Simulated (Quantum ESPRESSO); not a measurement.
## BP (F-43m): what a setting does to the phonons

Wanted: convergence of the phonon frequencies of BP (F-43m).

Method: DFT LDA, scalar-relativistic, plane waves, PseudoDojo norm-conserving pseudopotentials, in Quantum ESPRESSO 7.5.

**What experiment says.**

For BP, zinc blende (metal-flux-grown single crystal, 100 K), “Thermal expansion coefficients of high thermal conducting BAs and BP materials” (2019, arxiv:1906.04101) gives, by single-crystal XRD (Mo K-alpha): lattice constant a (cubic a at 100 K) 4.5383 ± 0.0008 Å.

“Boron phosphide under pressure: in situ study by Raman scattering and X-ray diffraction” (2015, arxiv:1505.05714) reports for BP, zinc blende, by Raman scattering, 514.5 nm, backscattering (synthetic BP; powder or crystal not specified, 300 K): Raman mode (TO at Gamma (T2), ambient spectrum) 794 cm⁻¹ [very weak band; the pressure fit in the same paper quotes about 797 cm-1].

Most raw output is cut from this account.

**1. Starting point**

Symmetry: F-43m, No. 216, cubic system. Conventional cell: a = 4.538 Å, b = 4.538 Å, c = 4.538 Å, α = 90.00°, β = 90.00°, γ = 90.00°. B has 4 P at 1.97 Å nearest. P has 4 B at 1.97 Å nearest. Farther neighbours are not listed.

Coordinates:

```cif
data_structure
_symmetry_space_group_name_H-M 'F-43m'
_symmetry_Int_Tables_number 216
_cell_length_a 4.5380
_cell_length_b 4.5380
_cell_length_c 4.5380
_cell_angle_alpha 90.000
_cell_angle_beta 90.000
_cell_angle_gamma 90.000
_cell_volume 93.45
loop_
_atom_site_label
_atom_site_type_symbol
_atom_site_symmetry_multiplicity
_atom_site_Wyckoff_symbol
_atom_site_fract_x
_atom_site_fract_y
_atom_site_fract_z
_atom_site_occupancy
B1 B 4 a 0.00000 0.00000 0.00000 1
P1 P 4 d 0.25000 0.25000 0.75000 1
```

**2. A first look**

Before anything dear is run, a loose run with smearing shows whether this is a metal and how far the cell is from rest.

The input, probe.in:

```
&CONTROL
  calculation = 'scf'
  prefix      = 'x'
  outdir      = './tmp'
  pseudo_dir  = './pseudo'
  tprnfor     = .true.
  tstress     = .true.
  verbosity   = 'high'
/
&SYSTEM
  ibrav       = 2
  celldm(1)   = 8.57557715
  nat         = 2
  ntyp        = 2
  ecutwfc     = 84.0
  occupations = 'smearing'
  smearing    = 'gaussian'
  degauss     = 0.01
/
&ELECTRONS
  conv_thr         = 1.0d-07
  mixing_beta      = 0.7
  electron_maxstep = 100
/
ATOMIC_SPECIES
 B      10.8100  B.upf
 P      30.9738  P.upf
ATOMIC_POSITIONS crystal
 B      0.000000000   0.000000000   0.000000000
 P      0.250000000   0.250000000   0.250000000
K_POINTS automatic
 6 6 6 0 0 0
```

Started as:

```sh
> OMP_NUM_THREADS=1 mpirun -n 8 pw.x -nk 8 -in probe.in > probe.out
```

Elapsed: 1.1 s, on 8 MPI ranks of Arm Neoverse V2, shared host.

Read from the output:

```yaml
volume_per_atom: 11.68 Å³
pressure: -5.43 GPa
gap_on_the_k_mesh: 1.315 eV
```

A gap of 1.3 eV opens on this mesh, so the crystal is taken as an insulator; the start stands at -5.4 GPa.

**3. Relaxing the cell and atoms**

The relaxation runs at a cutoff a fifth above that of the response, since stress converges more slowly with the basis than frequencies do. Forces and stress are brought to rest with tight thresholds.

The input, relax.in:

```
&CONTROL
  calculation   = 'vc-relax'
  prefix        = 'x'
  outdir        = './tmp'
  pseudo_dir    = './pseudo'
  tprnfor       = .true.
  tstress       = .true.
  forc_conv_thr = 2.0d-05
  etot_conv_thr = 1.0d-07
  nstep         = 40
/
&SYSTEM
  ibrav       = 2
  celldm(1)   = 8.57557715
  nat         = 2
  ntyp        = 2
  ecutwfc     = 101
  occupations = 'fixed'
  nbnd        = 6
/
&ELECTRONS
  conv_thr         = 1.0d-11
  mixing_beta      = 0.7
  electron_maxstep = 100
/
&IONS
/
&CELL
  press_conv_thr = 0.2
/
ATOMIC_SPECIES
 B      10.8100  B.upf
 P      30.9738  P.upf
ATOMIC_POSITIONS crystal
 B      0.000000000   0.000000000   0.000000000
 P      0.250000000   0.250000000   0.250000000
K_POINTS automatic
 10 10 10 0 0 0
```

Started as:

```sh
> OMP_NUM_THREADS=1 mpirun -n 8 pw.x -nk 8 -in relax.in > relax.out
```

Elapsed: 8.2 s, on 8 MPI ranks.

Relaxation path:

```tsv
step	energy less that of the first step (eV)	largest force (eV/Å)	pressure (GPa)	volume (Å³)
1	0.0000	0.0000	-5.55	23.36
2	-0.0135	0.0000	-0.93	22.71
3	-0.0138	0.0000	0.04	22.58
4	-0.0138	0.0000	0.00	22.59
5	-0.0138	0.0000	0.00	22.59
```

```tsv
conventional cell, symmetrised	before	after	change
a (Å)	4.538	4.487	-1.1 %
b (Å)	4.538	4.487	-1.1 %
c (Å)	4.538	4.487	-1.1 %
volume (Å³/atom)	11.68	11.29	-3.3 %
```

Final coordinates:

```
CELL_PARAMETERS angstrom
-2.24355 0.00000 2.24355
0.00000 2.24355 2.24355
-2.24355 2.24355 0.00000
ATOMIC_POSITIONS crystal
B 0.00000 0.00000 0.00000
P 0.25000 0.25000 0.25000
```

The last row of the table of steps is pw.x's closing run on a basis chosen anew for the final cell, so its energy can jump.

This step gave:

- volume per atom: 11.29 Å³
- pressure: -0.001 GPa
- gap on the k-mesh: 1.163 eV

The volume changes by -3.3 % from the cell with which this run began.

**4. Self-consistent run for the response**

The response is built on this ground state, so it is converged far tighter than an energy would need. With a gap, occupations are fixed, which also allows the response to an electric field.

The input, scf.in:

```
&CONTROL
  calculation = 'scf'
  prefix      = 'x'
  outdir      = './tmp'
  pseudo_dir  = './pseudo'
  tprnfor     = .true.
  tstress     = .true.
/
&SYSTEM
  ibrav       = 2
  celldm(1)   = 8.47940402
  nat         = 2
  ntyp        = 2
  ecutwfc     = 84.0
  occupations = 'fixed'
  nbnd        = 6
/
&ELECTRONS
  conv_thr         = 1.0d-12
  mixing_beta      = 0.7
  electron_maxstep = 100
/
ATOMIC_SPECIES
 B      10.8100  B.upf
 P      30.9738  P.upf
ATOMIC_POSITIONS crystal
 B      0.000000000   0.000000000   0.000000000
 P      0.250000000   0.250000000   0.250000000
K_POINTS automatic
 12 12 12 0 0 0
```

Started as:

```sh
> OMP_NUM_THREADS=1 mpirun -n 8 pw.x -nk 8 -in scf.in > scf.out
```

Elapsed: 2.6 s, on 8 MPI ranks; 20 s of CPU time.

Numbers from this step:

* pressure: -0.01 GPa
* gap on the k-mesh: 1.157 eV

The cell stands at -0.01 GPa, close enough for phonons.

**5. Linear response at Γ**

At q = 0 one unit cell holds all displacements; symmetry groups them into irreducible representations that are solved one by one. The response to a field gives ε∞ and the Born charges, which polar modes need.

The input, ph.in:

```
phonons
&INPUTPH
  prefix = 'x'
  outdir = './tmp'
  fildyn = 'g.dyn'
  tr2_ph = 1.0d-18
  epsil  = .true.
/
0.000000000000 0.000000000000 0.000000000000
```

Started as:

```sh
> OMP_NUM_THREADS=1 mpirun -n 8 ph.x -nk 8 -in ph.in > ph.out
```

Wall time 25 s (8 MPI ranks); 3.2 min of CPU time.

This step gave:

| Item | Value |
| --- | --- |
| miss of the charge sum rule | 0.003640 e |
| largest acoustic frequency at the zone centre before the sum rule | -0.47 cm⁻¹ |
| highest optical zone-centre mode (no LO-TO term) | 821.2 cm⁻¹ |
| lowest optical zone-centre mode | 821.2 cm⁻¹ |
| mean high-frequency dielectric constant | 9.159 |
| largest Born charge in size (third of the trace) | 0.6452 e |

Born charge (rows field, columns displacement), before the sum rule (e), principal values of the symmetric part by kind of site:

```tsv
atom	atoms with these values	low	middle	high	mean
B1	1	-0.6452	-0.6452	-0.6452	-0.6452
P2	1	0.6415	0.6415	0.6415	0.6415
```

In full for B1:

```
-0.6452  0.0000  0.0000
 0.0000 -0.6452  0.0000
 0.0000  0.0000 -0.6452
```

High-frequency dielectric tensor:

```
9.16 0.00 0.00
0.00 9.16 0.00
0.00 0.00 9.16
```

The acoustic modes at Γ come out as far as 0.5 cm⁻¹ from zero, where they should vanish, a small numerical error; the Born charges miss their sum rule by 0.0036 e, which is good.

**6. Modes with the sum rule**

A rigid shift of the crystal must cost nothing, but grids and finite bases break this; the acoustic sum rule is imposed before the matrix is diagonalised again. With Born charges the intensities follow, and the static dielectric tensor.

The input, dynmat.in:

```
&INPUT
  fildyn = 'g.dyn'
  asr    = 'simple'
  fileig = 'dynmat.eig'
  lperm  = .true.
/
```

Started as:

```sh
> dynmat.x -in dynmat.in > dynmat.out
```

Run time: 0.45 s. Hardware: 1 thread.

Numbers from this step:

```
mean static dielectric constant : 9.326
```

Unit eigenvectors of the mass-weighted matrix after the sum rule; no LO-TO term. Modes at Γ, with each element's share of the kinetic energy:

```tsv
mode	frequency (cm⁻¹)	symmetry	B %	P %
1	0.0	acoustic	26	74
2	0.0	acoustic	26	74
3	0.0	acoustic	26	74
4	821.2	T2	74	26
5	821.2	T2	74	26
6	821.2	T2	74	26
```

Displacements in mode 5 (821.2 cm⁻¹), the largest set to 1:
```
B1   0.00  0.00  1.00
P2   0.00  0.00 -0.35
```

Degenerate modes summed, no LO-TO term. Lines of the infrared spectrum (strongest = 100):

```tsv
position (cm⁻¹)	lines merged	label	IR intensity, relative
821	3	T2	100
```

Static dielectric tensor (ions relaxed, fixed cell):

```
9.33 0.00 0.00
0.00 9.33 0.00
0.00 0.00 9.33
```

The rule moves no optical mode by more than 0.1 cm⁻¹.

**7. Modes along a direction of q (1 0 0)**

A longitudinal polar mode sets up a macroscopic field that stiffens it; the term hangs on the direction from which q goes to zero.

The input, dynmat.in:

```
&INPUT
  fildyn = 'g.dyn'
  asr    = 'simple'
  fileig = 'dynmat.eig'
  q(1)   = 1.0
  q(2)   = 0.0
  q(3)   = 0.0
/
```

Started as:

```sh
> dynmat.x -in dynmat.in > dynmat.out
```

Run time: 0.45 s. Hardware: 1 thread.

Numbers from this step:

- highest mode moved by the LO-TO term: 828.6 cm⁻¹

Zone-centre frequencies as printed; negative means imaginary. Modes:

```tsv
mode	frequency (cm⁻¹)
1	0
2	0
3	0
4	821.2
5	821.2
6	828.6
```

The field moves one mode, from 821 to 829 cm⁻¹; the others stay.

**8. Ground state, k mesh 4×4×4**

The response is a sum over the zone, so the k mesh is scanned at a fixed cell.

scf.in, as its differences from that of step 4:

```diff
@@ -29,2 +29,2 @@
 K_POINTS automatic
- 12 12 12 0 0 0
+ 4 4 4 0 0 0
```

Started as:

```sh
> OMP_NUM_THREADS=1 mpirun -n 8 pw.x -nk 8 -in scf.in > scf.out
```

Elapsed: 1 s, on 8 MPI ranks; 7.7 s of CPU time.

**9. Linear response at Γ, k mesh 4×4×4**

It starts from a fresh copy of the ground state of step 8.

ph.in, as its differences from that of step 5:

```diff
@@ -4,3 +4,3 @@
   outdir = './tmp'
-  fildyn = 'g.dyn'
+  fildyn = 's.dyn'
   tr2_ph = 1.0d-18
```

Started as:

```sh
> OMP_NUM_THREADS=1 mpirun -n 8 ph.x -nk 8 -in ph.in > ph.out
```

Elapsed: 4.6 s, on 8 MPI ranks.

**10. Ground state, k mesh 6×6×6**

scf.in, as its differences from that of step 8:

```diff
@@ -29,2 +29,2 @@
 K_POINTS automatic
- 4 4 4 0 0 0
+ 6 6 6 0 0 0
```

Started as:

```sh
> OMP_NUM_THREADS=1 mpirun -n 8 pw.x -nk 8 -in scf.in > scf.out
```

The job ended after 1.3 s (8 MPI ranks; 9.9 s of CPU time).

**11. Zone-centre response, k mesh 6×6×6**

It starts from a fresh copy of the ground state of step 10.

ph.in is that of step 9.

Started as:

```sh
> OMP_NUM_THREADS=1 mpirun -n 8 ph.x -nk 8 -in ph.in > ph.out
```

Wall time 7.1 s (8 MPI ranks); 55 s of CPU time.

**12. Self-consistent run for the response, k mesh 8×8×8**

scf.in, as its differences from that of step 10:

```diff
@@ -29,2 +29,2 @@
 K_POINTS automatic
- 6 6 6 0 0 0
+ 8 8 8 0 0 0
```

Started as:

```sh
> OMP_NUM_THREADS=1 mpirun -n 8 pw.x -nk 8 -in scf.in > scf.out
```

Wall time 1.7 s (8 MPI ranks); 13 s of CPU time.

**13. Linear response at Γ, k mesh 8×8×8**

It starts from a fresh copy of the ground state of step 12.

ph.in is that of step 11.

Started as:

```sh
> OMP_NUM_THREADS=1 mpirun -n 8 ph.x -nk 8 -in ph.in > ph.out
```

Wall time 12 s (8 MPI ranks); 94 s of CPU time.

**14. Ground state, k mesh 10×10×10**

scf.in, as its differences from that of step 12:

```diff
@@ -29,2 +29,2 @@
 K_POINTS automatic
- 8 8 8 0 0 0
+ 10 10 10 0 0 0
```

Started as:

```sh
> OMP_NUM_THREADS=1 mpirun -n 8 pw.x -nk 8 -in scf.in > scf.out
```

It took 2 s on 8 MPI ranks.

**15. Zone-centre response, k mesh 10×10×10**

It starts from a fresh copy of the ground state of step 14.

ph.in is that of step 13.

Started as:

```sh
> OMP_NUM_THREADS=1 mpirun -n 8 ph.x -nk 8 -in ph.in > ph.out
```

Run time: 17 s. Hardware: 8 MPI ranks.

**16. Zone-centre response, k mesh 12×12×12**

It starts from a fresh copy of the ground state of step 4.

ph.in is that of step 15.

Wall time 25 s (8 MPI ranks).

The highest optical mode without the LO-TO term lies at 821.2 cm⁻¹, -0.0 from the run before.

**17. Ground state, k mesh 14×14×14**

scf.in, as its differences from that of step 14:

```diff
@@ -29,2 +29,2 @@
 K_POINTS automatic
- 10 10 10 0 0 0
+ 14 14 14 0 0 0
```

Started as:

```sh
> OMP_NUM_THREADS=1 mpirun -n 8 pw.x -nk 8 -in scf.in > scf.out
```

Wall time 3.5 s (8 MPI ranks); 27 s of CPU time.

**18. Zone-centre response, k mesh 14×14×14**

It starts from a fresh copy of the ground state of step 17.

ph.in is that of step 16.

Started as:

```sh
> OMP_NUM_THREADS=1 mpirun -n 8 ph.x -nk 8 -in ph.in > ph.out
```

Elapsed: 34 s, on 8 MPI ranks; 4.6 min of CPU time.

The highest optical mode without the LO-TO term lies at 821.2 cm⁻¹, +0.0 from the run before.

**19. Ground state, k mesh 16×16×16**

scf.in, as its differences from that of step 17:

```diff
@@ -29,2 +29,2 @@
 K_POINTS automatic
- 14 14 14 0 0 0
+ 16 16 16 0 0 0
```

Started as:

```sh
> OMP_NUM_THREADS=1 mpirun -n 8 pw.x -nk 8 -in scf.in > scf.out
```

Elapsed: 4.6 s, on 8 MPI ranks.

**20. Linear response at Γ, k mesh 16×16×16**

It starts from a fresh copy of the ground state of step 19.

ph.in is that of step 18.

Started as:

```sh
> OMP_NUM_THREADS=1 mpirun -n 8 ph.x -nk 8 -in ph.in > ph.out
```

The job ended after 49 s (8 MPI ranks; 6.5 min of CPU time).

The highest optical mode without the LO-TO term lies at 821.2 cm⁻¹, +0.0 from the run before.

**21. The series together: k divisions**

No sum rule. Series, by row:

```tsv
k divisions (longest)	mode 1 (cm⁻¹)	mode 2 (cm⁻¹)	mode 3 (cm⁻¹)	mode 4 (cm⁻¹)	mode 5 (cm⁻¹)	mode 6 (cm⁻¹)	mean ε∞	pressure (GPa)	CPU time (s)
4	0.51	0.51	0.51	836.7	836.7	836.7	13.67	1.11	42.8
6	-0.45	-0.45	-0.45	823.3	823.3	823.3	10.34	0.13	65
8	-0.51	-0.51	-0.51	821.5	821.5	821.5	9.46	0.01	107.5
10	-0.91	-0.91	-0.91	821.2	821.2	821.2	9.222	-0.01	150.2
12	-0.47	-0.47	-0.47	821.2	821.2	821.2	9.159	-0.01	215.4
14	-0.69	-0.69	-0.69	821.2	821.2	821.2	9.143	-0.01	301.8
16	-0.71	-0.71	-0.71	821.2	821.2	821.2	9.139	-0.01	428.3
```

Shifts of the modes along the series. Table of frequency less that of the tightest run, optical mode 1 by k divisions:

```tsv
k divisions	frequency less that of the tightest run, optical mode 1 (cm⁻¹)
4.00	15.6
6.00	2.11
8.00	0.3
10.00	0.04
12.00	0
14.00	0
16.00	0
```

The optical modes lie up to 15.6 cm⁻¹ from the reference run of the series, and 0.00 cm⁻¹ in the run next to it. These are the frequencies of ph.x before the sum rule.

**22. What came out**

```yaml
space_group_after_relaxation: F-43m
volume_per_atom: 11.3 Å³
gap_on_the_k_mesh: 1.16 eV
highest_optical_zone_centre_mode_no_lo_to_term: 821.2 cm⁻¹
highest_mode_moved_by_the_lo_to_term: 828.6 cm⁻¹
mean_high_frequency_dielectric_constant: 9.16
largest_born_charge_in_size_third_of_the_trace: 0.645 e
mean_static_dielectric_constant: 9.33
imaginary_optical_modes_at_the_zone_centre_no_q_mesh_in_this_session: none
shift_between_the_two_tightest_values_of_k_divisions: 0 cm⁻¹
```

What this shows: The step to the tightest k divisions moves no mode (acoustic ones at Γ apart) by more than 0.05 cm⁻¹, and from k divisions 8 on these modes hold within 1 cm⁻¹ of the tightest run. Over the series in k divisions the highest listed mode runs from 821.2 to 836.7 cm⁻¹ and the CPU time spans a factor of 10. At the LDA level the optical modes of BP (F-43m) at the zone centre (no LO-TO term) lie at 821 cm⁻¹. Along the directions run, the highest mode that the macroscopic field moves lies at 829 cm⁻¹. Lattice motion raises the mean dielectric constant from 9.159 to 9.326. The Lyddane-Sachs-Teller relation holds: (ωLO/ωTO)² is 1.02 and ε₀/ε∞ is 1.02. These are harmonic frequencies at zero temperature: anharmonic shifts and linewidths and thermal expansion are left out.

Computed beside measured:

| quantity | measured | LDA PseudoDojo norm-conserving, Quantum ESPRESSO |
| --- | --- | --- |
| lattice constant a (Å) | 4.5383 | 4.487 (-1.1 %) |
| Raman mode, TO at Gamma (T2), ambient … (cm⁻¹) | 794 | 821 (+3.4 %) |

Measured values from arxiv:1906.04101 (2019) and arxiv:1505.05714 (2015).

**Verdict.** The lattice constant a is off by -1.1 %: fair agreement. The Raman mode is off by +3.4 %: fair agreement. The grades are ours: good and fair within 0.7 and 1.5 % for the lattice constant a and 3 and 7 % for the Raman mode. For lattice constants and Raman mode the calculation has a static lattice, without zero-point motion or thermal expansion (measured at up to 300 K).

[Host names and launcher messages were left out of these logs when they were recorded.]

[Logs are printed without paths, hosts, clocks, repeated set-up lines and the standing remarks that a program may print on its own settings, such as how far it seeks lower states.]

[Hosts, paths, dates, database ids (printed as entryN), source tags and the programs' standing remarks are cut or masked in the printed files.]
